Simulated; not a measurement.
**A single-molecule junction: 4,4'-biphenylene with thiolate ends, between Au (111) faces with adatoms**

Wanted: the relaxed junction, T(E), conductance and thermopower.

The experiment to be reproduced. For 4,4'-dibenzenedithiol between gold the thermopower was measured as +12.9 μV/K at room temperature (Reddy et al., Science (2007), as cited in arXiv:1509.02817).

Program: an electronic-structure code. Level of theory: DFT PBE, plane waves, PAW; relaxation of a junction, electrodes held but for their tips, in the first sound run; inputs show where later runs differ. Results are calculated unless marked as measured.

## (1) Starting point

The cell holds 96 atoms: 74 Au, 2 S, 12 C and 8 H. Its edges and angles: a = 8.825 Å, b = 8.825 Å, c = 33.433 Å, α = 90.0°, β = 90.0°, γ = 60.0°. Electrodes: Au (111) 3x3 face with an adatom; the apex atoms were set 12.153 Å apart; the free molecule is Sc1ccc(-c2ccc(S)cc2)cc1. Regions: lower lead, 37 atoms (37 Au); bridge, 22 atoms (2 S, 12 C and 8 H); upper lead, 37 atoms (37 Au). The structure is stacked along c, and the current runs across the ab planes.

## (2) Relaxation of the scattering region

The bridge and the electrodes' tips relax, while 72 atoms stay at the lead's spacing, so that the ends still repeat as a lead.

The input, input.yaml:

```yaml
crystal:
  lattice:
    - [8.8246926292, 0.0, 0.0]
    - [4.4123463146, 7.6424079975, 0.0]
    - [0.0, 0.0, 33.4332363422]
  atoms:
    - { symbol: Au, position: [0.722222222, 0.722222222, 0.0] }
    - { symbol: Au, position: [0.722222222, 0.055555556, 0.0] }
    - { symbol: Au, position: [0.722222222, 0.388888889, 0.0] }
    - { symbol: Au, position: [0.055555556, 0.722222222, 0.0] }
    - { symbol: Au, position: [0.055555556, 0.055555556, 0.0] }
    - { symbol: Au, position: [0.055555556, 0.388888889, 0.0] }
    - { symbol: Au, position: [0.388888889, 0.722222222, 0.0] }
    - { symbol: Au, position: [0.388888889, 0.055555556, 0.0] }
    - { symbol: Au, position: [0.388888889, 0.388888889, 0.0] }
    - { symbol: Au, position: [0.833333333, 0.833333333, 0.071838009] }
    - { symbol: Au, position: [0.833333333, 0.166666667, 0.071838009] }
    - { symbol: Au, position: [0.833333333, 0.5, 0.071838009] }
    - { symbol: Au, position: [0.166666667, 0.833333333, 0.071838009] }
    - { symbol: Au, position: [0.166666667, 0.166666667, 0.071838009] }
    - { symbol: Au, position: [0.166666667, 0.5, 0.071838009] }
    - { symbol: Au, position: [0.5, 0.833333333, 0.071838009] }
    - { symbol: Au, position: [0.5, 0.166666667, 0.071838009] }
    - { symbol: Au, position: [0.5, 0.5, 0.071838009] }
    - { symbol: Au, position: [0.944444444, 0.944444444, 0.143676017] }
    - { symbol: Au, position: [0.944444444, 0.277777778, 0.143676017] }
    - { symbol: Au, position: [0.944444444, 0.611111111, 0.143676017] }
    - { symbol: Au, position: [0.277777778, 0.944444444, 0.143676017] }
    - { symbol: Au, position: [0.277777778, 0.277777778, 0.143676017] }
    - { symbol: Au, position: [0.277777778, 0.611111111, 0.143676017] }
    - { symbol: Au, position: [0.611111111, 0.944444444, 0.143676017] }
    - { symbol: Au, position: [0.611111111, 0.277777778, 0.143676017] }
    - { symbol: Au, position: [0.611111111, 0.611111111, 0.143676017] }
    - { symbol: Au, position: [0.055555556, 0.055555556, 0.215514026] }
    - { symbol: Au, position: [0.055555556, 0.388888889, 0.215514026] }
    - { symbol: Au, position: [0.055555556, 0.722222222, 0.215514026] }
[... 60 atom lines left out ...]
    - { symbol: Au, position: [0.944444444, 0.611111111, 0.928161991] }
    - { symbol: Au, position: [0.944444444, 0.944444444, 0.928161991] }
    - { symbol: Au, position: [0.944444444, 0.277777778, 0.928161991] }
    - { symbol: Au, position: [0.277777778, 0.611111111, 0.928161991] }
    - { symbol: Au, position: [0.277777778, 0.944444444, 0.928161991] }
    - { symbol: Au, position: [0.277777778, 0.277777778, 0.928161991] }
kpoints:
  mp_grid: { grid: [2, 2, 1] }
scf:
  occupations: { method: fermi_dirac, width: 0.1 }
hamiltonian:
  xc: pbe
relax:
  constraints:
    - { sites: [0, 1, 2, 3, 4, 5, 6, 7, 8, 9, 10, 11, 12, 13, 14, 15, 16, 17, 18, 19, 20, 21, 22, 23, 24, 25, 26, 27, 28, 29, 30, 31, 32, 33, 34, 35, 60, 61, 62, 63, 64, 65, 66, 67, 68, 69, 70, 71, 72, 73, 74, 75, 76, 77, 78, 79, 80, 81, 82, 83, 84, 85, 86, 87, 88, 89, 90, 91, 92, 93, 94, 95] }
  f_tol: 0.05
  max_steps: 35
```

Started as:

```bash
$ dft run input.yaml --threads 16 --pin off --max-ram 61440MiB --backend cuda --events-out ev --progress --plain --runs-dir out
```

Numbers of over 12 decimals in the logs are rounded to 6 here.

Output:

```text
Engine: dft, aarch64-unknown-linux-gnu
Pseudopotentials: kind: paw
Pseudopotential: Au, paw, valence charge 19, recommended cutoff 420 eV (normal), Au.paw
Pseudopotential: S, paw, valence charge 6, recommended cutoff 420 eV (normal), S.paw
Pseudopotential: C, paw, valence charge 4, recommended cutoff 420 eV (normal), C.paw
Pseudopotential: H, paw, valence charge 1, recommended cutoff 420 eV (normal), H.paw
Functional definition: PBE
  parameter kappa = 0.804
  parameter beta = 0.066725
  exchange = pbe_x(kappa = kappa, mu = beta*pi^2/3)
  correlation = pbe_c(beta = beta)
[...]
Crystal: 96 atoms, lattice volume = 2254.801 Å³
Basis set: ecut = 420 eV, 44061 PW (Γ), exchange–correlation on 120×120×450 points (8 copies of the dense FFT grid, shifted against one another)
Bands: 885, of which v1, the nominal top of the filled ones, is band 737 counted from 1 (736 counted from 0)
Symmetry: 1 space group operations
Space group: P1 (ITA 1), of the structure as read, at distance tolerance 1.3e-4 Å
k-points: 4
Non-local potential: Au, projectors of the file, l = 0: 3, l = 1: 2, l = 2: 2, l = 3: 1
Non-local potential: S, projectors of the file, l = 0: 2, l = 1: 2, l = 2: 2
Non-local potential: C, projectors of the file, l = 0: 2, l = 1: 2, l = 2: 1
Non-local potential: H, projectors of the file, l = 0: 2, l = 1: 1
PAW form: soft (Blöchl's): semilocal exchange-correlation on the pseudo side does not see the compensation charge
PAW one-centre angular grid: Au, 590 points (default); XC on 64 Gauss nodes
PAW one-centre angular grid: S, 110 points (default); XC on 64 Gauss nodes
PAW one-centre angular grid: C, 110 points (default); XC on 64 Gauss nodes
PAW one-centre angular grid: H, 110 points (default); XC on 64 Gauss nodes
Initial density: superposition of atomic densities (neutral atoms: chi_scale 0, normalization atom), corrected by the library's trained network
Initial wavefunctions: pseudopotential atomic-orbital guess
[...]
Functional: x = pbe(κ = 0.804, μ = 0.219515), c = pbe(β = 0.066725)
SCF iter   1: F=—  HF=-977983.416882 eV  |F-HF|=—  |Δ(HF+E_count)|=         —  Δρ=4.49e-3  dr2=2.01e1  ethr=1.77e-3  ⟨swp⟩=6.0  Hψ=13319  notcnv=0  defer=234
preconditioner: auto → LDOS  [metal: Δε(μ)=0.106 eV  Ē_g=9.118 eV  σ=0.100 eV  W_gap=0.25  n_scr=638 (ndim 8)  ℏωp=23.2 eV  f_vac=0.313  D(μ)=40.32/eV (n_scr^D=228)  β→1.0]
SCF iter   2: F=—  HF=-977983.570633 eV  |F-HF|=—  |Δ(HF+E_count)|=   1.54e-1  Δρ=8.08e-3  dr2=2.28e1  ethr=1.36e-3  ⟨swp⟩=1.5  Hψ=4081  notcnv=0  defer=421
[...]
SCF iter   9: F=-977982.906475 eV  HF=-977982.906515 eV  |F-HF|=3.94e-5  |Δ(HF+E_count)|=   5.13e-6  Δρ=1.46e-5  dr2=4.10e-5  ethr=4.24e-9  ⟨swp⟩=4.0  Hψ=8270  notcnv=0
SCF 1 converged in 9 iterations: F = -977982.906475 eV  dr2 = 4.10e-5
  greatest PAW one-centre occupation: 1.000 electrons in one spin orbital (limit 2), on the Au atom at site 34 (counted from 0), in its partial waves of l = 0
relax step   1: F+E_penalty+E_count = -977982.90647516 eV  Δ(F+E_penalty+E_count) = +0.000e0 eV  max|allowed force component| = 9.144e-1 eV/Å  Δτ_max = 0.0000 Å  (9 SCF iters, dr2 threshold 6.25e-5 eV, accepted)
[...]
preconditioner: auto → LDOS  [metal: Δε(μ)=0.060 eV  Ē_g=9.256 eV  σ=0.100 eV  W_gap=0.15  n_scr=638 (ndim 8)  ℏωp=23.2 eV  f_vac=0.314  D(μ)=38.52/eV (n_scr^D=228)  β→1.0]
[...]
SCF 2 converged in 6 iterations: F = -977983.031668 eV  dr2 = 4.64e-6
relax step   2: F+E_penalty+E_count = -977983.03166756 eV  Δ(F+E_penalty+E_count) = -1.252e-1 eV  max|allowed force component| = 9.128e-1 eV/Å  Δτ_max = 0.1959 Å  (6 SCF iters, dr2 threshold 5.23e-5 eV, accepted)
[...]
SCF 3 converged in 5 iterations: F = -977983.128484 eV  dr2 = 1.75e-5
relax step   3: F+E_penalty+E_count = -977983.12848392 eV  Δ(F+E_penalty+E_count) = -9.682e-2 eV  max|allowed force component| = 4.683e-1 eV/Å  Δτ_max = 0.0841 Å  (5 SCF iters, dr2 threshold 5.21e-5 eV, accepted)
[...]
relax step   4: F+E_penalty+E_count = -977983.16138405 eV  Δ(F+E_penalty+E_count) = -3.290e-2 eV  max|allowed force component| = 2.323e-1 eV/Å  Δτ_max = 0.1280 Å  (6 SCF iters, dr2 threshold 5.77e-5 eV, accepted)
[...]
relax step   7: F+E_penalty+E_count = -977983.22034907 eV  Δ(F+E_penalty+E_count) = -1.532e-2 eV  max|allowed force component| = 1.871e-1 eV/Å  Δτ_max = 0.1951 Å  (7 SCF iters, dr2 threshold 1.80e-5 eV, accepted)
[...]
relax step  12: F+E_penalty+E_count = -977983.28452189 eV  Δ(F+E_penalty+E_count) = -7.782e-3 eV  max|allowed force component| = 8.563e-2 eV/Å  Δτ_max = 0.1965 Å  (10 SCF iters, accepted)
[...]
relax step  17: F+E_penalty+E_count = -977983.29495160 eV  Δ(F+E_penalty+E_count) = -2.079e-6 eV  max|allowed force component| = 3.008e-2 eV/Å  Δτ_max = 0.0000 Å  (4 SCF iters, accepted)
[...]
relax step  22: F+E_penalty+E_count = -977983.30048514 eV  Δ(F+E_penalty+E_count) = -7.858e-4 eV  max|allowed force component| = 5.008e-2 eV/Å  Δτ_max = 0.1010 Å  (9 SCF iters, accepted)
[...]
SCF 25 converged in 8 iterations: F = -977983.303364 eV  dr2 = 8.31e-8
[...]
relax step  27: F+E_penalty+E_count = -977983.30558748 eV  Δ(F+E_penalty+E_count) = -1.371e-3 eV  max|allowed force component| = 4.087e-2 eV/Å  Δτ_max = 0.1091 Å  (8 SCF iters, accepted)
[...]
SCF 30 converged in 8 iterations: F = -977983.307385 eV  dr2 = 1.99e-8
[...]
- { symbol: Au, position: [0.501519, 0.500607, 0.279684] }
    - { symbol: S, position: [0.267746, 0.607397, 0.323573] }
    - { symbol: C, position: [0.322441, 0.679542, 0.366420] }
    - { symbol: C, position: [0.205299, 0.731603, 0.399076] }
    - { symbol: C, position: [0.258270, 0.752961, 0.436506] }
    - { symbol: C, position: [0.429001, 0.724671, 0.443067] }
    - { symbol: C, position: [0.534670, 0.698220, 0.409026] }
    - { symbol: C, position: [0.482989, 0.676364, 0.371558] }
    - { symbol: C, position: [0.500754, 0.693198, 0.483384] }
    - { symbol: C, position: [0.682274, 0.579741, 0.489372] }
    - { symbol: C, position: [0.748248, 0.507436, 0.526389] }
    - { symbol: C, position: [0.634095, 0.545177, 0.559270] }
    - { symbol: C, position: [0.456784, 0.676093, 0.554740] }
    - { symbol: C, position: [0.392116, 0.747867, 0.517648] }
    - { symbol: S, position: [0.717632, 0.416776, 0.601596] }
    - { symbol: H, position: [0.077294, 0.743013, 0.395072] }
    - { symbol: H, position: [0.171091, 0.777981, 0.461819] }
    - { symbol: H, position: [0.661764, 0.689403, 0.412380] }
    - { symbol: H, position: [0.568694, 0.649366, 0.345781] }
    - { symbol: H, position: [0.770881, 0.536825, 0.463837] }
    - { symbol: H, position: [0.887013, 0.412274, 0.529900] }
    - { symbol: H, position: [0.370075, 0.714879, 0.580664] }
    - { symbol: H, position: [0.253524, 0.844560, 0.514784] }
    - { symbol: Au, position: [0.496934, 0.505139, 0.648344] }
    - { symbol: Au, position: [0.277777778, 0.277778, 0.712648] }
    - { symbol: Au, position: [0.277777778, 0.611111, 0.712648] }
    - { symbol: Au, position: [0.277778, 0.944444, 0.712648] }
    - { symbol: Au, position: [0.611111111, 0.277778, 0.712648] }
    - { symbol: Au, position: [0.611111111, 0.611111, 0.712648] }
    - { symbol: Au, position: [0.611111111, 0.944444, 0.712648] }
    - { symbol: Au, position: [0.944444, 0.277778, 0.712648] }
    - { symbol: Au, position: [0.944444, 0.611111, 0.712648] }
    - { symbol: Au, position: [0.944444, 0.944444, 0.712648] }
    - { symbol: Au, position: [0.388888889, 0.388889, 0.784486] }
    - { symbol: Au, position: [0.388889, 0.722222, 0.784486] }
    - { symbol: Au, position: [0.388888889, 0.055555556, 0.784486] }
    - { symbol: Au, position: [0.722222, 0.388889, 0.784486] }
    - { symbol: Au, position: [0.722222, 0.722222, 0.784486] }
    - { symbol: Au, position: [0.722222, 0.055555556, 0.784486] }
    - { symbol: Au, position: [0.055556, 0.388889, 0.784486] }
    - { symbol: Au, position: [0.055556, 0.722222, 0.784486] }
    - { symbol: Au, position: [0.055556, 0.055555556, 0.784486] }
    - { symbol: Au, position: [0.5, 0.5, 0.856324] }
    - { symbol: Au, position: [0.500000, 0.833333, 0.856324] }
    - { symbol: Au, position: [0.5, 0.166667, 0.856324] }
    - { symbol: Au, position: [0.833333, 0.5, 0.856324] }
    - { symbol: Au, position: [0.833333, 0.833333, 0.856324] }
    - { symbol: Au, position: [0.833333, 0.166667, 0.856324] }
    - { symbol: Au, position: [0.166666667, 0.5, 0.856324] }
    - { symbol: Au, position: [0.166666667, 0.833333, 0.856324] }
    - { symbol: Au, position: [0.166666667, 0.166667, 0.856324] }
    - { symbol: Au, position: [0.611111111, 0.611111, 0.928162] }
    - { symbol: Au, position: [0.611111111, 0.944444, 0.928162] }
    - { symbol: Au, position: [0.611111111, 0.277778, 0.928162] }
    - { symbol: Au, position: [0.944444, 0.611111, 0.928162] }
    - { symbol: Au, position: [0.944444, 0.944444, 0.928162] }
    - { symbol: Au, position: [0.944444, 0.277778, 0.928162] }
    - { symbol: Au, position: [0.277777778, 0.611111, 0.928162] }
    - { symbol: Au, position: [0.277778, 0.944444, 0.928162] }
    - { symbol: Au, position: [0.277777778, 0.277778, 0.928162] }
```

Wall time 56 s (1 × NVIDIA GB200 with 16 threads of Arm Neoverse V2, shared host); peak memory 2 GiB.

Step by step (22 of 30):

| step | energy less that of the first step (eV) | largest force component (eV/Å) |
| --- | --- | --- |
| 1 | 0.0000 | 0.9144 |
| 2 | -0.1252 | 0.9128 |
| 4 | -0.2549 | 0.2323 |
| 5 | -0.2817 | 0.1302 |
| 7 | -0.3139 | 0.1871 |
| 8 | -0.3293 | 0.1544 |
| 9 | -0.3438 | 0.1803 |
| 11 | -0.3703 | 0.0604 |
| 12 | -0.3780 | 0.0856 |
| 13 | -0.3817 | 0.1156 |
| 15 | -0.3861 | 0.1084 |
| 16 | -0.3885 | 0.0298 |
| 18 | -0.3897 | 0.0589 |
| 19 | -0.3909 | 0.0897 |
| 20 | -0.3920 | 0.0563 |
| 22 | -0.3940 | 0.0501 |
| 23 | -0.3950 | 0.0722 |
| 24 | -0.3959 | 0.0524 |
| 26 | -0.3977 | 0.0526 |
| 27 | -0.3991 | 0.0409 |
| 29 | -0.4002 | 0.0511 |
| 30 | -0.4009 | 0.0336 |

The atoms that moved most (Å):

| atom | dx | dy | dz | length |
| --- | --- | --- | --- | --- |
| H53 | 0.454 | 2.762 | 0.079 | 2.800 |
| H52 | 0.387 | 2.482 | 0.123 | 2.515 |
| C41 | 0.523 | 2.130 | 0.034 | 2.193 |
| C40 | 0.483 | 1.966 | 0.081 | 2.026 |
| H59 | 0.774 | 1.295 | 0.115 | 1.513 |
| C42 | 0.639 | 1.370 | -0.020 | 1.512 |
| C45 | 0.585 | 1.130 | -0.038 | 1.273 |
| C39 | 0.551 | 1.027 | 0.044 | 1.166 |

This step gave:

| Property | Result |
| --- | --- |
| energy at zero smearing | -977982.6591 eV |

The largest force component on a free atom ends at 0.034 eV/Å, under the limit of 0.05. The apex atoms end 12.33 Å apart, and their nearest bridge atoms lie at 2.31 Å (Au–S) and 2.31 Å (Au–S).

[end of part 1 of 3]

[Logs are printed without paths, hosts, clocks, repeated set-up lines and the standing remarks that a program may print on its own settings, such as how far it seeks lower states.]

[Hosts, paths, dates, database ids (printed as entryN), source tags and the programs' standing remarks are cut or masked in the printed files.]
